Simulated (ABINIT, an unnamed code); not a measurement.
# Do two plane-wave codes agree on Rb2NaYF6 (Fm-3m)?, part 2 of 2

At matched settings, how closely do two programs agree for Rb2NaYF6 (Fm-3m)?

ABINIT 10.8.3 and the unnamed code; PBEsol and many-body steps on it, plane waves. Known limits of the many-body steps: not at the basis limit; no spin-orbit coupling; coarse k mesh.

So far. Step 3 (Screening, 2×2×2 mesh, 187 bands, screening to 141.5 eV): Local fields lower ε∞ by 10 %. On a Γ-centred mesh this coarse the value itself is usually too large, while a short band sum pulls it down. Step 4 (ABINIT, norm-conserving, Godby-Needs plasmon pole): The gap on the mesh goes from 6.52 eV to 9.85 eV, a correction of +3.33 eV.

## (6) ABINIT, norm-conserving, contour deformation

This step: G0W0 on PBEsol, plane waves, norm-conserving pseudopotentials.

File run.abi:

```
acell 3*1.0 Angstrom
rprim 
  -0.000000000000 4.447500000000 4.447500000000
  4.447500000000 -0.000000000000 4.447500000000
  4.447500000000 4.447500000000 -0.000000000000
ntypat 4
znucl 37 11 39 9
natom 10
typat 1 1 2 3 4 4 4 4 4 4
xred 
  0.250000000000 0.250000000000 0.250000000000
  0.750000000000 0.750000000000 0.750000000000
  0.500000000000 0.500000000000 0.500000000000
  0.000000000000 -0.000000000000 -0.000000000000
  0.756000000000 0.244000000000 0.244000000000
  0.244000000000 0.756000000000 0.244000000000
  0.244000000000 0.756000000000 0.756000000000
  0.756000000000 0.244000000000 0.756000000000
  0.244000000000 0.244000000000 0.756000000000
  0.756000000000 0.756000000000 0.244000000000
pp_dirpath "pseudos"
pseudos "Rb.upf, Na.upf, Y.upf, F.upf"
ecut 38
ngkpt 2 2 2
nshiftk 1
shiftk 0 0 0
kptopt 1
chksymbreak 0
istwfk *1
occopt 1
irdwfk 1
optdriver 4
nband 187
gwcalctyp 2
ecutsigx 38
symsigma 1
nkptgw 1
kptgw 
  0.0000000000 0.0000000000 0.0000000000
bdgw 
  38 44
ecuteps 5.2
irdscr 1
gwmem 01
indata_prefix "in"
outdata_prefix "out"
tmpdata_prefix "tmp"
```

Run with:

```sh
$ OMP_NUM_THREADS=1 mpirun -n 8 abinit run.abi > log
```

Numbers of over 12 decimals in the logs are rounded to 6 here.

Output:

```text
.Version 10.8.3 of ABINIT. v10.8.2 released Aug 2026.

 Symmetries : space group Fm -3 m (#225); Bravais cF (face-center cubic)
[... echo of the input left out ...]
== DATASET  1 ==================================================================
-   mpi_nproc: 8, omp_nthreads: 1 (-1 if OMP is not activated)

--- !DatasetInfo
iteration_state: {dtset: 1, }
dimensions: {natom: 10, nkpt: 3, mband: 187, nsppol: 1, nspinor: 1, nspden: 1, mpw: 13323, }
cutoff_energies: {ecut:  38.0, pawecutdg:  -1.0, }
electrons: {nelect:   8.00000000E+01, charge:   0.00000000E+00, occopt:   1.00000000E+00, tsmear:   1.00000000E-02, }

 SIGMA: Calculation of the GW corrections

 Based on a program developped by R.W. Godby, V. Olevano, G. Onida, and L. Reining.
 Incorporated in ABINIT by V. Olevano, G.-M. Rignanese, and M. Torrent.
.Using double precision arithmetic ; gwpc =  8

[... cell and pseudopotentials left out ...]
--------------------------------------------------------------------------------

 ==== K-mesh for the wavefunctions ====
 Number of points in the irreducible wedge :     3
[... list of points left out ...]
 Together with 48 symmetry operations and time-reversal symmetry
 yields     8 points in the full Brillouin Zone.

 ==== Q-mesh for screening function ====
 Number of points in the irreducible wedge :     3
[... list of points left out ...]
 Together with 48 symmetry operations and time-reversal symmetry
 yields     8 points in the full Brillouin Zone.

 vcoul_init : cutoff-mode = AUXILIARY_FUNCTION
 q-points for optical limit:   1
     1)      0.000010    0.000020    0.000030
 setmesh: FFT mesh size selected  =    72x   72x   72
          total number of points  =       373248

 Number of electrons calculated from density =   80.0000; Expected =   80.0000
[...]
number of symmetry operations                      48
 number of k-points in BZ                            8
 number of q-points in BZ                            8
 number of frequencies for dSigma/dE                 9
 frequency step for dSigma/dE [eV]                0.25
 number of omega for Sigma on real axis              0
 max omega for Sigma on real axis  [eV]           0.00
 zcut for avoiding poles [eV]                     0.10

 EPSILON^-1 parameters (SCR file):
 dimension of the eps^-1 matrix on file            645
 dimension of the eps^-1 matrix used               645
 number of plane-waves for wavefunctions         13323
 number of bands                                   187
 number of q-points in IBZ                           3
 number of frequencies                              24
 number of real frequencies                         16
 number of imag frequencies                          8

 matrix elements of self-energy operator (all in [eV])

 Perturbative Calculation

--- !SelfEnergy_ee
iteration_state: {dtset: 1, }
kpoint     : [   0.000,    0.000,    0.000, ]
spin       : 1
KS_gap     :    6.522
QP_gap     :    9.817
Delta_QP_KS:    3.295
data: !SigmaeeData |
     Band     E0 <VxcDFT>   SigX SigC(E0)      Z dSigC/dE  Sig(E)    E-E0       E
       38  -1.244 -22.129 -29.447   5.114   0.785  -0.274 -23.859  -1.731  -2.974
       38   0.000   0.000   0.000   0.000   0.000   0.000   0.000   0.000   0.000
       39  -1.244 -22.129 -29.447   5.114   0.785  -0.274 -23.859  -1.731  -2.974
[...]
44   7.080 -13.543  -7.561  -2.761   0.862  -0.161 -10.768   2.775   9.855
       44   0.000   0.000   0.000   0.000   0.000   0.000   0.000   0.000   0.000

== END DATASET(S) ==============================================================
================================================================================

 -outvars: echo values of variables after computation  --------
           etotal      0.0000000000E+00
            nband         187
             nkpt           3
          spgroup         225
 [... the other variables as echoed above ...]

 Calculation completed.
```

This step gave:

- G0W0 gap on the points computed: 9.816 eV
- starting gap on the mesh: 6.522 eV
- k of the valence top: 0, 0, 0
- k of the conduction bottom: 0, 0, 0
- Z at the valence top: 0.785
- Z at the conduction bottom: 0.892
- least direct G0W0 gap on the computed points: 9.816 eV

Against G0W0 in ABINIT (2×2×2 mesh, 187 bands, screening to 141.5 eV, Godby-Needs plasmon pole), the gap moves by −0.034 eV.

## (7) the unnamed code, norm-conserving, Godby-Needs plasmon pole

This step: unnamed code; G0W0 on PBEsol, plane waves, norm-conserving pseudopotentials.

G0W0 replaces the xc potential by the self-energy, built once from these orbitals. Only a window of levels is corrected, while the sums run over the empty bands that the input names.

File input.yaml:

```yaml
crystal:
  lattice:
    - [0.0, 4.4475, 4.4475]
    - [4.4475, 0.0, 4.4475]
    - [4.4475, 4.4475, 0.0]
  atoms:
    - { symbol: Rb, position: [0.25, 0.25, 0.25] }
    - { symbol: Rb, position: [0.75, 0.75, 0.75] }
    - { symbol: Na, position: [0.5, 0.5, 0.5] }
    - { symbol: "Y", position: [0.0, 0.0, 0.0] }
    - { symbol: F, position: [0.756, 0.244, 0.244] }
    - { symbol: F, position: [0.244, 0.756, 0.244] }
    - { symbol: F, position: [0.244, 0.756, 0.756] }
    - { symbol: F, position: [0.756, 0.244, 0.756] }
    - { symbol: F, position: [0.244, 0.244, 0.756] }
    - { symbol: F, position: [0.756, 0.756, 0.244] }
kpoints:
  mp_grid: { grid: [2, 2, 2] }
hamiltonian:
  xc: pbesol
  pseudopotentials: { kind: nc, accuracy: standard }
scf:
  occupations: { method: fixed }
gw:
  n_empty_bands: 147
  ecut_chi: 141.5
  qp_bands: [v2, c2]
  qp_kpoints: [[0.0, 0.0, 0.0]]
  screening: { model: godby_needs }
  pair_densities: pseudo
  plasmon_pole_fit_frequency: 25.0388
basis:
  ecutwfc: 1034.03
```

Run with:

```sh
$ dft run input.yaml --threads 8 --pin off --max-ram 14745MiB --backend cpu --events-out ev --progress --plain --runs-dir out
```

Output:

```text
Warning: basis.ecutwfc = 1034.03 eV is below the records' recommended 1197.300995 eV, and the density's cutoff is lower with it unless basis.ecutrho_ratio is high enough to keep the records' density cutoff: compare with a run at a higher cutoff
Engine: dft, x86_64-unknown-linux-gnu
Pseudopotentials: kind: nc
Pseudopotential: Rb, nc, valence charge 9, recommended cutoff 625.861884 eV (normal), Rb.nc.paw (PseudoDojo's, or run here from an input of PseudoDojo's; its table is named by hamiltonian.pseudopotentials.accuracy)
Pseudopotential: Na, nc, valence charge 9, recommended cutoff 1197.300995 eV (normal), Na.nc.paw (PseudoDojo's, or run here from an input of PseudoDojo's; its table is named by hamiltonian.pseudopotentials.accuracy)
Pseudopotential: Y, nc, valence charge 11, recommended cutoff 979.609905 eV (normal), Y.nc.paw (PseudoDojo's, or run here from an input of PseudoDojo's; its table is named by hamiltonian.pseudopotentials.accuracy)
Pseudopotential: F, nc, valence charge 7, recommended cutoff 1142.878222 eV (normal), F.nc.paw (PseudoDojo's, or run here from an input of PseudoDojo's; its table is named by hamiltonian.pseudopotentials.accuracy)
Functional definition: PBEsol
  exchange = pbesol_x
  correlation = pbesol_c
Crystal: 10 atoms, lattice volume = 175.945 Å³
Basis set: ecut = 1034.03 eV, 13323 PW (Γ)
Bands: 50, of which v1, the nominal top of the filled ones, is band 40 counted from 1 (39 counted from 0)
Symmetry: 48 space group operations
Space group: Fm-3m (ITA 225), of the structure as read, at distance tolerance 5.6e-5 Å
k-points: 3 of 8
Non-local potential: Rb, projectors of the file, l = 0: 2, l = 1: 2, l = 2: 2
Non-local potential: Na, projectors of the file, l = 0: 2, l = 1: 2
Non-local potential: Y, projectors of the file, l = 0: 2, l = 1: 2, l = 2: 2
Non-local potential: F, projectors of the file, l = 0: 2, l = 1: 2, l = 2: 1
Initial density: superposition of atomic densities (chi_scale 0.1, normalization cell, long waves kept (reshape's long-wave potential 0.00 eV rms))
Initial wavefunctions: pseudopotential atomic-orbital guess
Functional: x = pbesol(κ = 0.804, μ = 0.123457), c = pbesol(β = 0.046)
SCF iter   1: F=—  HF=-7862.261226 eV  |F-HF|=—  |Δ(HF+E_count)|=         —  Δρ=1.49e-1  dr2=3.26e1  ethr=3.10e-3  ⟨swp⟩=7.0  Hψ=596  notcnv=0  defer=19
preconditioner: auto → Resta (q_TF=auto, 2.392 Å⁻¹)  ε∞=3.6  [insulator: Δε(μ)=3.788 eV  Ē_g=13.380 eV  n_scr=50 (ndim 8)  ℏωp=21.7 eV  f_vac=0.000  ε∞_Penn≈3.6]
SCF iter   2: F=—  HF=-7853.429363 eV  |F-HF|=—  |Δ(HF+E_count)|=    8.83e0  Δρ=4.72e-2  dr2=3.09e0  ethr=3.10e-3  ⟨swp⟩=5.0  Hψ=408  notcnv=0  defer=12
SCF iter   3: F=—  HF=-7852.483578 eV  |F-HF|=—  |Δ(HF+E_count)|=   9.46e-1  Δρ=1.67e-2  dr2=7.74e-1  ethr=3.10e-3  ⟨swp⟩=2.0  Hψ=209  notcnv=0  defer=17
SCF iter   4: F=—  HF=-7852.190587 eV  |F-HF|=—  |Δ(HF+E_count)|=   2.93e-1  Δρ=4.77e-3  dr2=6.17e-2  ethr=9.67e-4  ⟨swp⟩=3.0  Hψ=285  notcnv=0  defer=21
SCF iter   5: F=—  HF=-7852.187636 eV  |F-HF|=—  |Δ(HF+E_count)|=   2.95e-3  Δρ=9.15e-4  dr2=1.32e-3  ethr=7.72e-5  ⟨swp⟩=3.3  Hψ=292  notcnv=0  defer=20
SCF iter   6: F=—  HF=-7852.189231 eV  |F-HF|=—  |Δ(HF+E_count)|=   1.60e-3  Δρ=2.39e-4  dr2=7.40e-5  ethr=1.65e-6  ⟨swp⟩=2.3  Hψ=273  notcnv=0  defer=20
SCF iter   7: F=—  HF=-7852.189301 eV  |F-HF|=—  |Δ(HF+E_count)|=   6.96e-5  Δρ=5.58e-5  dr2=5.99e-6  ethr=9.25e-8  ⟨swp⟩=2.0  Hψ=263  notcnv=0  defer=20
SCF iter   8: F=—  HF=-7852.189306 eV  |F-HF|=—  |Δ(HF+E_count)|=   5.32e-6  Δρ=1.75e-5  dr2=5.16e-7  ethr=7.48e-9  ⟨swp⟩=2.0  Hψ=262  notcnv=0  defer=21
SCF iter   9: F=-7852.189307 eV  HF=-7852.189307 eV  |F-HF|=4.15e-9  |Δ(HF+E_count)|=   1.94e-7  Δρ=2.39e-6  dr2=1.01e-8  ethr=1.25e-10  ⟨swp⟩=15.0  Hψ=758  notcnv=0
SCF 1 converged in 9 iterations: F = -7852.189307 eV  dr2 = 1.01e-8
NSCF: frozen V_eff on 3 k-points
G₀W₀ screening: q 1/3
[... further progress lines ...]
NSCF: frozen V_eff on 1 k-points
NSCF: frozen V_eff on 1 k-points
SCF converged after 9 iterations
Free energy (F): -7852.189307 eV
Harris-Foulkes:  -7852.189307 eV  (|F-HF|=4.15e-9)
Internal energy: -7852.189307 eV  (E = F + TS)
E sigma→0 (E₀):  -7852.189307 eV
Fermi energy:    1.652819 eV
--- Per-component energies (eV) ---
  E_band       = -679.503123
  E_kinetic    = 4101.197350
  E_local      = -6997.205801  (includes V_loc(G=0)·N_el)
  E_nonlocal   = -777.408656
  E_hartree    = 2360.244961
  E_xc         = -1671.560295
  E_vxc        = -1726.575721  (∫ρ·V_xc dr)
  E_ewald      = -4867.456865
  E_smearing   = -0.000000  (= −TS)
  E_closure    = 0.000000  (closes the sum)
  Σ components = -7852.189307   (vs F -7852.189307, Δ=0.00e0)
--- Band table (eV) ---
  k-point 0: bands = [... 36 lower, 1.4876, 1.6528, 1.6528, 1.6528, 8.1724, 9.9747, 9.9747, 9.9747, ... 6 higher]
  k-point 1: bands = [... 36 lower, 1.4134, 1.4404, 1.4404, 1.5014, 10.0613, 10.0613, 10.0647, 10.1914, ... 6 higher]
  k-point 2: bands = [... 36 lower, 1.2407, 1.4104, 1.4104, 1.6413, 10.0757, 10.1600, 10.1600, 10.2654, ... 6 higher]
--- G₀W₀: ω_p = 25.0388 eV, 8 q-points, 147 empty bands' worth ---
  eigenvalues of the whole cell's RPA ε∞ on this k-mesh (on a slab, of 1 + 4πα/V) = 2.0510, 2.0510, 2.0510; static W/v taken at q = 0 is 0.487570
  GN-PPA: 878426/3553033 pairs with Re ω̃² < 0 across q-mesh
  bands read: the sum over 187 bands ends inside a degenerate multiplet in 1 slot, whose members it reads at an even weight; the widest, k=0: bands 187 to 189 (counted from 1) at 1/3 each
    ik  band        ε_KS         Σx   Σc(E_QP)       V_xc       Z   E_QP_lin       E_QP  E_QP is
     0    39      1.6528   -30.0503     5.8421   -22.1276  0.8013    -0.4567    -0.4278  root
     0    40      1.6528   -30.0503     5.8421   -22.1276  0.8013    -0.4567    -0.4278  root
     0    41      8.1724    -4.2701    -2.9392    -8.6233  0.8930     9.5934     9.5865  root
     0    42      9.9747    -7.5627    -3.3441   -13.5428  0.8706    12.6434    12.6108  root
```

It took 8.9 s on 8 threads; peak memory 1.4 GiB.

Reading the cycles: dr2 is the Hartree energy of the density residual (eV), the measure of convergence; HF is the Harris–Foulkes estimate of the energy, which meets the free energy F at convergence.

This step gave:

```
G0W0 gap on the points computed : 10.01 eV
starting gap on the mesh        : 6.520 eV
Z at the valence top            : 0.8013
Z at the conduction bottom      : 0.8930
k of the valence top            : 0, 0, 0
k of the conduction bottom      : 0, 0, 0
gap by the linearised equation  : 10.05 eV
```

Against G0W0 in ABINIT (2×2×2 mesh, 187 bands, screening to 141.5 eV, Godby-Needs plasmon pole), the gap moves by +0.164 eV.

## (8) the unnamed code, PAW, contour deformation

This step: G0W0 on PBEsol, plane waves, PAW.

Edit input.yaml of step 7 so:

```diff
@@ -20,3 +20,2 @@
   xc: pbesol
-  pseudopotentials: { kind: nc, accuracy: standard }
 scf:
@@ -28,6 +27,2 @@
   qp_kpoints: [[0.0, 0.0, 0.0]]
-  screening: { model: godby_needs }
-  pair_densities: pseudo
-  plasmon_pole_fit_frequency: 25.0388
-basis:
-  ecutwfc: 1034.03
+  screening: { model: contour_deformation }
```

Output:

```text
[...]
Crystal: 10 atoms, lattice volume = 175.945 Å³
Basis set: ecut = 420 eV, 3479 PW (Γ)
Bands: 50, of which v1, the nominal top of the filled ones, is band 40 counted from 1 (39 counted from 0)
Symmetry: 48 space group operations
[...]
k-points: 3 of 8
[...]
SCF iter   1: F=—  HF=-16524.020944 eV  |F-HF|=—  |Δ(HF+E_count)|=         —  Δρ=1.18e-2  dr2=1.60e-1  ethr=1.77e-3  ⟨swp⟩=4.7  Hψ=566  notcnv=0  defer=19
[...]
SCF iter   6: F=-16523.977330 eV  HF=-16523.977330 eV  |F-HF|=3.68e-8  |Δ(HF+E_count)|=   2.16e-6  Δρ=3.76e-6  dr2=2.40e-8  ethr=1.25e-10  ⟨swp⟩=12.0  Hψ=680  notcnv=0
SCF 1 converged in 6 iterations: F = -16523.977330 eV  dr2 = 2.40e-8
[...]
NSCF: frozen V_eff on 3 k-points
G₀W₀ screening: q 1/3
[... further progress lines ...]
[...]
SCF converged after 6 iterations
Free energy (F): -16523.977330 eV
[...]
Internal energy: -16523.977330 eV  (E = F + TS)
E sigma→0 (E₀):  -16523.977330 eV
Fermi energy:    1.589027 eV
[...]
--- Band table (eV) ---
  k-point 0: bands = [... 36 lower, 1.4273, 1.5890, 1.5890, 1.5890, 8.0923, 9.9047, 9.9047, 9.9047, ... 6 higher]
  k-point 1: bands = [... 36 lower, 1.3526, 1.3758, 1.3758, 1.4364, 9.9926, 9.9926, 9.9950, 10.1167, ... 6 higher]
  k-point 2: bands = [... 36 lower, 1.1746, 1.3504, 1.3504, 1.5777, 10.0075, 10.0928, 10.0928, 10.1893, ... 6 higher]
--- G₀W₀: contour deformation, 5 samples at zero and on the imaginary axis and 1 off it, 8 q-points, 147 empty bands' worth ---
[...]
0    39      1.5890   -31.2518     5.9841   -23.3674  0.7809    -0.3554    -0.3113  root
     0    40      1.5890   -31.2518     5.9841   -23.3674  0.7809    -0.3554    -0.3113  root
     0    41      8.0923    -5.3196    -2.9454    -9.7761  0.8866     9.6157     9.6035  root
     0    42      9.9047    -9.2254    -3.4898   -15.3646  0.8578    12.6088    12.5542  root
```

Wall time 5.6 s (8 threads); peak memory 0.73 GiB.

This step gave:

* G0W0 gap on the points computed: 9.915 eV
* starting gap on the mesh: 6.503 eV
* Z at the valence top: 0.7809
* Z at the conduction bottom: 0.8866
* k of the valence top: 0, 0, 0
* k of the conduction bottom: 0, 0, 0
* gap by the linearised equation: 9.971 eV

Against G0W0 in ABINIT (2×2×2 mesh, 187 bands, screening to 141.5 eV, contour deformation), the gap moves by +0.099 eV.

## (9) the unnamed code, norm-conserving, contour deformation

This step: G0W0 on PBEsol, plane waves, norm-conserving pseudopotentials.

Edit input.yaml of step 8 so:

```diff
@@ -20,2 +20,3 @@
   xc: pbesol
+  pseudopotentials: { kind: nc, accuracy: standard }
 scf:
@@ -28 +29,4 @@
   screening: { model: contour_deformation }
+  pair_densities: pseudo
+basis:
+  ecutwfc: 1034.03
```

Output:

```text
[...]
Crystal: 10 atoms, lattice volume = 175.945 Å³
Basis set: ecut = 1034.03 eV, 13323 PW (Γ)
Bands: 50, of which v1, the nominal top of the filled ones, is band 40 counted from 1 (39 counted from 0)
Symmetry: 48 space group operations
[...]
k-points: 3 of 8
[...]
k-point 2: bands = [... 36 lower, 1.2407, 1.4104, 1.4104, 1.6413, 10.0757, 10.1600, 10.1600, 10.2654, ... 6 higher]
[...]
0    39      1.6528   -30.0503     5.8954   -22.1276  0.7840    -0.4252    -0.3745  root
     0    40      1.6528   -30.0503     5.8954   -22.1276  0.7840    -0.4252    -0.3745  root
     0    41      8.1724    -4.2701    -2.9419    -8.6233  0.8866     9.5943     9.5837  root
     0    42      9.9747    -7.5627    -3.3969   -13.5428  0.8588    12.6094    12.5579  root
[key lines of the parts left out:]
SCF converged after 9 iterations
Free energy (F): -7852.189307 eV
Fermi energy:    1.652819 eV
```

Wall time 7.7 s (8 threads); peak memory 1.4 GiB; 49 s of CPU time.

Numbers from this step:

```
G0W0 gap on the points computed : 9.958 eV
starting gap on the mesh        : 6.520 eV
k of the valence top            : 0, 0, 0
k of the conduction bottom      : 0, 0, 0
gap by the linearised equation  : 10.02 eV
```

Against G0W0 in ABINIT (2×2×2 mesh, 187 bands, screening to 141.5 eV, contour deformation), the gap moves by +0.142 eV.

## (10) Side by side

Times are wall times on the hardware named with each run, good to a factor of about two.

```tsv
run	mesh	bands	screening cutoff (eV)	DFT gap (eV)	gap on the mesh (eV)	direct (eV)	ε∞ used	time
ABINIT, norm-conserving, Godby-Needs plasmon pole	2×2×2	187	141.5	6.522	9.850	9.850	2.05	-
ABINIT, norm-conserving, contour deformation	2×2×2	187	141.5	6.522	9.816	9.816	2.05	-
unnamed code, norm-conserving, Godby-Needs plasmon pole	2×2×2	187	141.5	6.520	10.014	-	2.05	8.9 s
unnamed code, PAW, contour deformation	2×2×2	187	141.5	6.503	9.915	-	2.06	5.6 s
unnamed code, norm-conserving, contour deformation	2×2×2	187	141.5	6.520	9.958	-	2.05	7.7 s
```

## (11) Outcome

```yaml
abinit_norm_conserving_godby_needs_plasmon_pole: 9.850 eV
abinit_norm_conserving_contour_deformation: 9.816 eV
dft_norm_conserving_godby_needs_plasmon_pole: 10.014 eV
dft_paw_contour_deformation: 9.915 eV
dft_norm_conserving_contour_deformation: 9.958 eV
known_limits: not at the basis limit; no spin-orbit coupling; coarse k mesh
```

In words: unnamed code, norm-conserving, Godby-Needs plasmon pole lies +0.164 eV from ABINIT, norm-conserving, Godby-Needs plasmon pole; the starts differ by −0.002 eV and the shifts by +0.166 eV. The unnamed code solves the quasiparticle equation for its root while ABINIT linearises it; linearised, the unnamed code gives 10.050 eV, +0.200 eV from ABINIT. The unnamed code, PAW, contour deformation lies +0.099 eV from ABINIT, norm-conserving, contour deformation; the starts differ by −0.018 eV and the shifts by +0.117 eV. The unnamed code solves the quasiparticle equation for its root while ABINIT linearises it; linearised, the unnamed code gives 9.971 eV, +0.155 eV from ABINIT. The unnamed code, norm-conserving, contour deformation lies +0.142 eV from ABINIT, norm-conserving, contour deformation; the starts differ by −0.002 eV and the shifts by +0.144 eV. The unnamed code solves the quasiparticle equation for its root while ABINIT linearises it; linearised, the unnamed code gives 10.020 eV, +0.204 eV from ABINIT. Rows with PAW differ in potentials and in the treatment of core-valence exchange; only pairs with norm-conserving files and the same frequency model test the programs themselves. The unnamed code builds its density on the GW mesh itself and its time holds the whole chain; ABINIT read a density from a denser mesh. Bands and cutoff are finite, so the gap is not at the basis limit. The miss can reach some tenths of an eV and take either sign; the mesh is an error of its own. In the G0W0 runs levels were corrected at 1 k point alone, so a gap called «on the mesh» is the least over those, and an edge elsewhere would be missed. The 2×2×2 mesh is coarse for this cell (its supercell is 13 Å along the shortest edge). The RPA ε∞ on it, from the PBEsol start, is 2.05; such meshes misread the long-range screening, most where the gap is narrow. The many-body steps are scalar-relativistic: spin-orbit coupling is not in them.

[Paths, hosts, dates, memory and timing lines, banners, echoed tables and standing remarks are left out of the program output.]

[Logs are printed without paths, hosts, clocks, repeated set-up lines and the standing remarks that a program may print on its own settings, such as how far it seeks lower states.]

[Runs of the session that timed out or met a known fault of the program may be left out.]

[Hosts, paths, dates, database ids (printed as entryN), source tags and the programs' standing remarks are cut or masked in the printed files.]

[G0W0 gaps are taken among the corrected bands and points alone; a level outside them can change the order at an edge.]

[Where the unnamed code stands beside ABINIT at settings called matched, ABINIT's density can come from a denser mesh and the files from another edition; pairs whose starting gaps differed by over 0.03 eV were left out, so agreement reads better than it is.]
